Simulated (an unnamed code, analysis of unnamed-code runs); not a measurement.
# Does V_K go to the (100) surface of KS?

How does the energy of V_K change with depth under the (100) face of KS? Model: a cell of 48 host atoms with 1 K taken out, a symmetric slab with vacuum.

Main program and level: unnamed code; plane-wave PAW DFT, PBEsol and HSE06; a slab with vacuum, neutral defects.

## (1) The structure

The cell holds 47 atoms: 23 K and 24 S. Its edges and angles: a = 11.692 Å, b = 8.513 Å, c = 26.000 Å, α = 90.0°, β = 90.0°, γ = 90.0°. It derives from KS (space group P-62m), repeated 2×1×1. Vacuum lies along c. Nearest the centre at fractional (0.250, 0.471, 0.734): S21 at 3.00 Å, S20 at 3.00 Å, S22 at 3.16 Å, S23 at 3.16 Å, K33 at 3.96 Å, K9 at 3.97 Å, K7 at 4.34 Å, K35 at 4.50 Å.

Structure file:

```xyz
47
Lattice="0.0000 11.6923 0.0000 -8.5125 0.0000 0.0000 0.0000 0.0000 26.0000" Properties=species:S:1:pos:R:3
K    -3.3248    2.9206    9.4246
K    -7.8969    2.9248   11.9053
K    -8.2823    2.9274    6.9374
K    -0.4806    0.0009    9.5139
K    -4.8681    0.0091    7.1564
K    -5.0334   -0.0019   11.5144
K    -7.5701    2.9266   16.5784
K    -3.6381    2.9254   14.1036
K    -4.7250   -0.0003   16.4867
K    -0.7735    0.0030   14.4886
K    -0.5978    0.0029   18.8455
S    -2.1144    4.7822    7.1680
S    -2.0974    1.0557    7.1544
S    -2.1299    1.0710   11.9133
S    -2.1268    4.7754   11.9167
S    -6.3807    1.8651    9.2293
S    -6.3809    3.9898    9.2200
S    -6.3795    4.7768   14.0898
S    -6.3819    1.0698   14.0895
S    -6.3471    1.0632   18.8336
S    -6.3487    4.7887   18.8484
S    -2.1154    1.8658   16.7790
S    -2.1139    3.9906   16.7802
K    -3.3285    8.7661    9.4295
K    -7.8982    8.7692   11.9060
K    -8.2818    8.7742    6.9364
K    -0.4828    5.8471    9.5113
K    -4.8708    5.8568    7.1510
K    -5.0321    5.8441   11.5127
K    -7.5717    8.7701   16.5762
K    -4.0107    8.7719   19.0723
K    -3.6392    8.7675   14.1027
K    -4.7271    5.8464   16.4920
K    -0.7704    5.8475   14.4909
K    -0.5991    5.8501   18.8547
S    -2.1143   10.6243    7.1754
S    -2.1013    6.9062    7.1553
S    -2.1282    6.9131   11.9173
S    -2.1285   10.6252   11.9173
S    -6.3840    7.7093    9.2313
S    -6.3821    9.8341    9.2227
S    -6.3838   10.6244   14.0876
S    -6.3798    6.9142   14.0890
S    -6.3494    6.9127   18.8376
S    -6.3479   10.6315   18.8390
S    -2.1149    7.7070   16.7790
S    -2.1140    9.8318   16.7786
```

The cell's shortest repeat is 8.5 Å.

## (2) The clean slab

The slab is cut stoichiometric, symmetric and without a dipole, at the in-plane lattice of the database's bulk structure, and all its atoms relax. Miller indices refer to pymatgen's conventional standard cell, whose axes can be ordered otherwise than in the space-group symbol.

slab/input.yaml

```yaml
crystal:
  lattice:
    - [0.0, 5.84614, 0.0]
    - [-8.512544, 0.0, 0.0]
    - [0.0, 0.0, 26.0]
  atoms:
    - { symbol: K, position: [0.5, 0.3921359, 0.3582292] }
    - { symbol: K, position: [0.5, 0.928932, 0.4596986] }
    - { symbol: K, position: [0.5, 0.928932, 0.2567599] }
    - { symbol: K, position: [0.0, 0.0571433, 0.3582292] }
    - { symbol: K, position: [0.0, 0.5964284, 0.2711414] }
    - { symbol: K, position: [0.0, 0.5964284, 0.4453171] }
    - { symbol: K, position: [0.5, 0.8921359, 0.6417708] }
    - { symbol: K, position: [0.5, 0.428932, 0.7432401] }
    - { symbol: K, position: [0.5, 0.428932, 0.5403014] }
    - { symbol: K, position: [0.0, 0.5571433, 0.6417708] }
    - { symbol: K, position: [0.0, 0.0964284, 0.5546829] }
    - { symbol: K, position: [0.0, 0.0964284, 0.7288586] }
    - { symbol: S, position: [0.8177608, 0.25, 0.2637154] }
    - { symbol: S, position: [0.1822392, 0.25, 0.2637154] }
    - { symbol: S, position: [0.1822392, 0.25, 0.4527431] }
    - { symbol: S, position: [0.8177608, 0.25, 0.4527431] }
    - { symbol: S, position: [0.3190239, 0.75, 0.3582292] }
    - { symbol: S, position: [0.6809761, 0.75, 0.3582292] }
    - { symbol: S, position: [0.8177608, 0.75, 0.5472569] }
    - { symbol: S, position: [0.1822392, 0.75, 0.5472569] }
    - { symbol: S, position: [0.1822392, 0.75, 0.7362846] }
    - { symbol: S, position: [0.8177608, 0.75, 0.7362846] }
    - { symbol: S, position: [0.3190239, 0.25, 0.6417708] }
    - { symbol: S, position: [0.6809761, 0.25, 0.6417708] }
basis:
  ecutwfc: 420
  xc_grid: 2
hamiltonian:
  xc: pbesol
  pseudopotentials: { kind: paw, paw: { folder: soft_1 }, xc_functional: pbe }
kpoints:
  mp_grid: { grid: [4, 2, 1] }
scf:
  occupations: { method: fermi_dirac, width: 0.01 }
  max_iter: 100
relax:
  f_tol: 0.01
  max_steps: 100
  random_displacement: { amplitude: 0.03, seed: 5852 }
output:
  forces: true
  eigenvalues: true
```

Launch:

```console
dft run input.yaml --threads 32 --pin off --max-ram 84787MiB --backend cuda --events-out ev --progress --plain --runs-dir out --max-vram 78GiB
```

Numbers of over 12 decimals in the logs are rounded to 6 here.

Log:

```text
[...]
Engine: dft, aarch64-unknown-linux-gnu
[...]
Pseudopotential: K, paw, valence charge 9, recommended cutoff 420 eV (normal), soft_1/K.paw
Pseudopotential: S, paw, valence charge 6, recommended cutoff 420 eV (normal), soft_1/S.paw
Functional definition: PBEsol
[...]
Crystal: 24 atoms, lattice volume = 1293.904 Å³
Basis set: ecut = 420 eV, 25317 PW (Γ), exchange–correlation on 80×120×360 points (8 copies of the dense FFT grid, shifted against one another)
Bands: 114, of which v1, the nominal top of the filled ones, is band 90 counted from 1 (89 counted from 0)
[...]
k-points: 6 of 8 (time reversal used)
[...]
Functional: x = pbesol(κ = 0.804, μ = 0.123457), c = pbesol(β = 0.046)
[...]
relax step   1: F+E_penalty+E_count = -28831.15489791 eV  Δ(F+E_penalty+E_count) = +0.000e0 eV  max|allowed force component| = 6.840e-1 eV/Å  Δτ_max = 0.0000 Å  (8 SCF iters, dr2 threshold 2.50e-6 eV, [...]
[...]
preconditioner: auto → Resta (q_TF=auto, 1.964 Å⁻¹)  ε∞=2.1  [insulator: Δε(μ)=0.729 eV  Ē_g=12.432 eV  σ=0.010 eV  W_gap=1.00  n_scr=166 (ndim 8)  ℏωp=12.9 eV  f_vac=0.442  D(μ)=0.00/eV (n_scr^D=0)   [...]
SCF iter   2: F=—  HF=-28831.610447 eV  |F-HF|=—  |Δ(HF+E_count)|=   1.04e-2  Δρ=1.15e-3  dr2=1.48e-2  ethr=5.01e-5  ⟨swp⟩=3.0  Hψ=1091  notcnv=0  defer=107
[...]
SCF iter   6: F=-28831.617858 eV  HF=-28831.617858 eV  |F-HF|=9.81e-8  |Δ(HF+E_count)|=   3.98e-6  Δρ=4.98e-6  dr2=6.52e-7  ethr=2.17e-9  ⟨swp⟩=5.3  Hψ=2703  notcnv=0
[...]
SCF 5 converged in 6 iterations: F = -28831.797589 eV  dr2 = 6.30e-9
relax step   5: F+E_penalty+E_count = -28831.79758945 eV  Δ(F+E_penalty+E_count) = -5.040e-4 eV  max|allowed force component| = 4.065e-3 eV/Å  Δτ_max = 0.0165 Å  (6 SCF iters, accepted)
SCF converged after 6 iterations
[...]
--- Relaxed structure (5 steps of the walk, 5 accepted, 0 SCFs on fresh bases) ---
[...]
```

It took 3.9 s on 1 × NVIDIA GB200 with 32 threads of Arm Neoverse V2, shared host; peak memory 1.2 GiB; 17 s of CPU time.

Relaxation path:

```csv
step,energy less that of the first step (eV),largest force component (eV/Å)
1,0.0000,0.6840
2,-0.4630,0.3736
3,-0.6332,0.0641
4,-0.6422,0.0165
5,-0.6427,0.0041
```

The atoms that moved most (Å, from the sites as typed, ahead of the random displacement, the mean shift of all atoms taken out):

```csv
atom,dx,dy,dz,length
K3,-0.369,0.001,0.254,0.447
K8,-0.367,0.000,-0.254,0.446
S22,0.027,0.002,-0.305,0.306
S13,0.026,0.004,0.304,0.305
S14,0.028,-0.003,0.302,0.303
S21,0.029,-0.005,-0.301,0.303
K12,0.215,0.000,-0.100,0.237
K5,0.214,0.001,0.100,0.236
```

Final coordinates:

```xyz
24
Lattice="0.0000 5.8461 0.0000 -8.5125 0.0000 0.0000 0.0000 0.0000 26.0000" Properties=species:S:1:pos:R:3
K    -3.3213    2.9246    9.4241
K    -7.8955    2.9246   11.9021
K    -8.2753    2.9255    6.9319
K    -0.4759    0.0022    9.5122
K    -4.8622    0.0024    7.1519
K    -5.0300    0.0016   11.5134
K    -7.5769    2.9231   16.5808
K    -4.0179    2.9244   19.0730
K    -3.6390    2.9245   14.1028
K    -4.7315    0.0013   16.4923
K    -0.7736    0.0009   14.4913
K    -0.6049    0.0015   18.8529
S    -2.1008    4.7860    7.1629
S    -2.0998    1.0637    7.1609
S    -2.1272    1.0702   11.9155
S    -2.1271    4.7787   11.9154
S    -6.3772    1.8628    9.2243
S    -6.3771    3.9875    9.2241
S    -6.3831    4.7783   14.0891
S    -6.3833    1.0699   14.0894
S    -6.3546    1.0618   18.8445
S    -6.3563    4.7841   18.8411
S    -2.1200    1.8619   16.7805
S    -2.1201    3.9867   16.7808
```

With the common shift taken out, atoms move by up to 0.45 Å from the bulk-cut sites, and by up to 0.30 Å along the normal.

On a dense mesh the slab's energy differs by under 1 meV an atom, so the sampling is kept; the layers are compared at one sampling, where most of this error should cancel, which was not tested.

## (3) Does the supercell reconstruct?

The clean supercell is relaxed from displaced atoms, since a reconstruction that only the larger cell allows would otherwise be counted to the defect.

pristine.relax/input.yaml

```yaml
crystal:
  lattice:
    - [0.0, 11.69228, 0.0]
    - [-8.512544, 0.0, 0.0]
    - [0.0, 0.0, 26.0]
  atoms:
    - { symbol: K, position: [0.25013431, 0.39016042, 0.36246696] }
    - { symbol: K, position: [0.25013028, 0.92751574, 0.45777154] }
    - { symbol: K, position: [0.25021124, 0.97213026, 0.26661241] }
    - { symbol: K, position: [0.00018654, 0.05590303, 0.36585267] }
[... 38 atom lines left out ...]
    - { symbol: S, position: [0.90867223, 0.74984798, 0.54188813] }
    - { symbol: S, position: [0.59150148, 0.74987262, 0.54190027] }
    - { symbol: S, position: [0.59081197, 0.74649909, 0.72479007] }
    - { symbol: S, position: [0.90917081, 0.74669917, 0.72465581] }
    - { symbol: S, position: [0.65924497, 0.24903908, 0.64540227] }
    - { symbol: S, position: [0.84096539, 0.24905462, 0.64541505] }
basis:
  ecutwfc: 420
  xc_grid: 2
hamiltonian:
  xc: pbesol
  pseudopotentials: { kind: paw, paw: { folder: soft_1 }, xc_functional: pbe }
kpoints:
  mp_grid: { grid: [2, 2, 1] }
scf:
  occupations: { method: fermi_dirac, width: 0.01 }
  max_iter: 100
output:
  forces: true
relax:
  f_tol: 0.015
  max_steps: 80
  random_displacement: { amplitude: 0.05, seed: 5861 }
```

Log:

```text
[...]
Crystal: 48 atoms, lattice volume = 2587.807 Å³
Basis set: ecut = 420 eV, 50629 PW (Γ), exchange–correlation on 160×120×360 points (8 copies of the dense FFT grid, shifted against one another)
Bands: 228, of which v1, the nominal top of the filled ones, is band 180 counted from 1 (179 counted from 0)
[...]
k-points: 4
[...]
relax step   1: F+E_penalty+E_count = -57663.35209844 eV  Δ(F+E_penalty+E_count) = +0.000e0 eV  max|allowed force component| = 9.180e-1 eV/Å  Δτ_max = 0.0000 Å  (8 SCF iters, dr2 threshold 5.63e-6 eV, [...]
[...]
SCF iter   2: F=—  HF=-57663.556774 eV  |F-HF|=—  |Δ(HF+E_count)|=   1.47e-2  Δρ=6.05e-4  dr2=6.84e-3  ethr=1.60e-5  ⟨swp⟩=3.5  Hψ=1109  notcnv=0  defer=158
[...]
SCF iter   5: F=-57663.555875 eV  HF=-57663.555875 eV  |F-HF|=7.57e-7  |Δ(HF+E_count)|=   2.71e-6  Δρ=1.88e-5  dr2=1.37e-5  ethr=1.46e-8  ⟨swp⟩=3.0  Hψ=3113  notcnv=0
[...]
SCF 4 converged in 4 iterations: F = -57663.594865 eV  dr2 = 2.80e-8
relax step   4: F+E_penalty+E_count = -57663.59486495 eV  Δ(F+E_penalty+E_count) = -2.859e-6 eV  max|allowed force component| = 6.785e-3 eV/Å  Δτ_max = 0.0000 Å  (4 SCF iters, accepted)
SCF converged after 4 iterations
[...]
--- Relaxed structure (4 steps of the walk, 4 accepted, 0 SCFs on fresh bases) ---
[...]
```

Wall time 3.3 s (1 × NVIDIA GB200 with 32 threads); peak memory 1.3 GiB.

Atoms end at most 0.02 Å from the small cell's positions, so the small cell's structure is at least a local minimum.

## (4) The defect, layer by layer

Each layer's defect is relaxed from random displacements. Layer 1 is shown in full.

layer1_M1.relax/input.yaml

```yaml
crystal:
  lattice:
    - [0.0, 11.69228, 0.0]
    - [-8.512544, 0.0, 0.0]
    - [0.0, 0.0, 26.0]
  atoms:
    - { symbol: K, position: [0.24978878, 0.39057697, 0.36248322] }
    - { symbol: K, position: [0.25014717, 0.92767938, 0.45789611] }
    - { symbol: K, position: [0.250372, 0.9729577, 0.26682485] }
    - { symbol: K, position: [7.954e-05, 0.05645563, 0.36591843] }
    - { symbol: K, position: [0.00078038, 0.57187904, 0.27524465] }
    - { symbol: K, position: [-0.00016236, 0.59129303, 0.44285972] }
    - { symbol: K, position: [0.2503004, 0.88929312, 0.63763082] }
    - { symbol: K, position: [0.25020084, 0.42738227, 0.54244605] }
    - { symbol: K, position: [-2.228e-05, 0.55506736, 0.63410346] }
    - { symbol: K, position: [0.00025735, 0.09086164, 0.55725323] }
    - { symbol: K, position: [0.00024965, 0.07022437, 0.7248274] }
    - { symbol: S, position: [0.40900885, 0.24838455, 0.27569384] }
    - { symbol: S, position: [0.09029158, 0.24638918, 0.27516794] }
    - { symbol: S, position: [0.09160123, 0.25020906, 0.45820419] }
    - { symbol: S, position: [0.4084271, 0.24984057, 0.45833527] }
    - { symbol: S, position: [0.15951542, 0.7495695, 0.35497409] }
    - { symbol: S, position: [0.3412341, 0.74958479, 0.35461489] }
    - { symbol: S, position: [0.40853932, 0.74942888, 0.54191379] }
    - { symbol: S, position: [0.09149692, 0.74970137, 0.54190565] }
    - { symbol: S, position: [0.09093279, 0.74561943, 0.72436794] }
    - { symbol: S, position: [0.40956057, 0.74580303, 0.72493655] }
    - { symbol: S, position: [0.15957366, 0.2485065, 0.64534726] }
    - { symbol: S, position: [0.34129995, 0.24833325, 0.64539134] }
    - { symbol: K, position: [0.74973169, 0.39101307, 0.36267405] }
    - { symbol: K, position: [0.75000228, 0.92783201, 0.45792403] }
    - { symbol: K, position: [0.75042356, 0.97288894, 0.26678572] }
    - { symbol: K, position: [0.50007783, 0.05671511, 0.36581845] }
    - { symbol: K, position: [0.50091382, 0.57219404, 0.27503974] }
    - { symbol: K, position: [0.49982251, 0.59113701, 0.44279609] }
    - { symbol: K, position: [0.75007516, 0.88947274, 0.63754655] }
    - { symbol: K, position: [0.75023171, 0.47115152, 0.73355049] }
    - { symbol: K, position: [0.74985605, 0.42751238, 0.54240985] }
    - { symbol: K, position: [0.50002581, 0.55530775, 0.6343087] }
    - { symbol: K, position: [0.500119, 0.09050581, 0.5573441] }
    - { symbol: K, position: [0.50033767, 0.07037953, 0.72517889] }
    - { symbol: S, position: [0.90865809, 0.24837391, 0.27597505] }
    - { symbol: S, position: [0.59066705, 0.2468452, 0.27520433] }
    - { symbol: S, position: [0.59125386, 0.25000797, 0.4583558] }
    - { symbol: S, position: [0.90873592, 0.25003695, 0.458356] }
    - { symbol: S, position: [0.65935041, 0.74995267, 0.35504894] }
    - { symbol: S, position: [0.84107669, 0.74972862, 0.35471993] }
    - { symbol: S, position: [0.90866932, 0.74993058, 0.54183221] }
    - { symbol: S, position: [0.59134695, 0.74945794, 0.54188318] }
    - { symbol: S, position: [0.59121743, 0.74588444, 0.72452447] }
    - { symbol: S, position: [0.90927921, 0.74571689, 0.72457809] }
    - { symbol: S, position: [0.65915647, 0.24844684, 0.64534472] }
    - { symbol: S, position: [0.84088325, 0.24833799, 0.64533262] }
basis:
  ecutwfc: 420
  xc_grid: 2
hamiltonian:
  xc: pbesol
  pseudopotentials: { kind: paw, paw: { folder: soft_1 }, xc_functional: pbe }
kpoints:
  mp_grid: { grid: [2, 2, 1] }
magnetization:
  spin_polarized: true
  initial_magnetization: 1
  spin_locking: { lock_magnetization: hard }
scf:
  occupations: { method: fermi_dirac, width: 0.01 }
  max_iter: 80
output:
  forces: true
relax:
  f_tol: 0.03
  max_steps: 90
  random_displacement: { amplitude: 0.05, seed: 5853 }
```

Log:

```text
[...]
Crystal: 47 atoms, lattice volume = 2587.807 Å³
Basis set: ecut = 420 eV, 50629 PW (Γ), exchange–correlation on 160×120×360 points (8 copies of the dense FFT grid, shifted against one another)
Bands: 223, of which v1, the nominal top of the filled ones, is band 176 counted from 1 (175 counted from 0)
[...]
k-points: 4
[...]
SCF 1 converged in 25 iterations: F = -56145.147181 eV  dr2 = 9.75e-8
[...]
relax step   1: F+E_penalty+E_count = -56145.14718083 eV  Δ(F+E_penalty+E_count) = +0.000e0 eV  max|allowed force component| = 1.059e0 eV/Å  Δτ_max = 0.0000 Å  (25 SCF iters, dr2 threshold 2.25e-5 eV, [...]
[...]
SCF 5 converged in 24 iterations: F = -56145.599352 eV  dr2 = 1.97e-8
relax step   5: F+E_penalty+E_count = -56145.59935163 eV  Δ(F+E_penalty+E_count) = -6.541e-3 eV  max|allowed force component| = 1.168e-2 eV/Å  Δτ_max = 0.0392 Å  (24 SCF iters, accepted)
SCF converged after 24 iterations
[...]
--- Relaxed structure (5 steps of the walk, 5 accepted, 0 SCFs on fresh bases) ---
[...]
```

Wall time 13 s (1 × NVIDIA GB200 with 32 threads); peak memory 1.6 GiB.

Relaxation path:

```csv
step,energy less that of the first step (eV),largest force component (eV/Å)
1,0.0000,1.0589
2,-0.3445,0.5173
3,-0.4249,0.0823
4,-0.4456,0.0709
5,-0.4522,0.0117
```

The atoms that moved most (Å, from the sites as typed, ahead of the random displacement, the mean shift of all atoms taken out):

```csv
atom,dx,dy,dz,length
S45,-0.280,-0.097,-0.050,0.301
S44,-0.279,0.093,-0.049,0.298
K35,-0.258,-0.146,0.025,0.298
K11,-0.259,0.142,0.034,0.297
S22,0.115,0.000,-0.212,0.241
S23,0.111,-0.008,-0.213,0.240
S20,-0.117,-0.163,0.129,0.239
S21,-0.117,0.158,0.113,0.227
```

The atoms nearest to the centre after the run:

```csv
atom,distance (Å)
S21,3.169
S20,3.188
S23,3.377
S22,3.388
K33,3.749
K9,3.769
K35,4.201
K11,4.222
```

All relaxations:

```csv
layer,depth (Å),moment (μB),outcome,structures computed,largest displacement from the input (Å),time
1,0.00,1,converged,5,0.30,13 s
2,2.58,1,converged,9,0.32,22 s
3,4.58,1,converged,4,0.25,11 s
```

The relaxation ends 9.6 meV an atom lower than the displaced start, with a largest force component of 0.012 eV/Å.

(Continued in part 2 of 2.)

[Logs are printed without paths, hosts, clocks, repeated set-up lines and the standing remarks that a program may print on its own settings, such as how far it seeks lower states.]

[Hosts, paths, dates, database ids (printed as entryN), source tags and the programs' standing remarks are cut or masked in the printed files.]

[Maps of the electrostatic potential energy from the unnamed code leave out the sawtooth potential of an applied field or a dipole correction, so their vacuum need not be flat.]
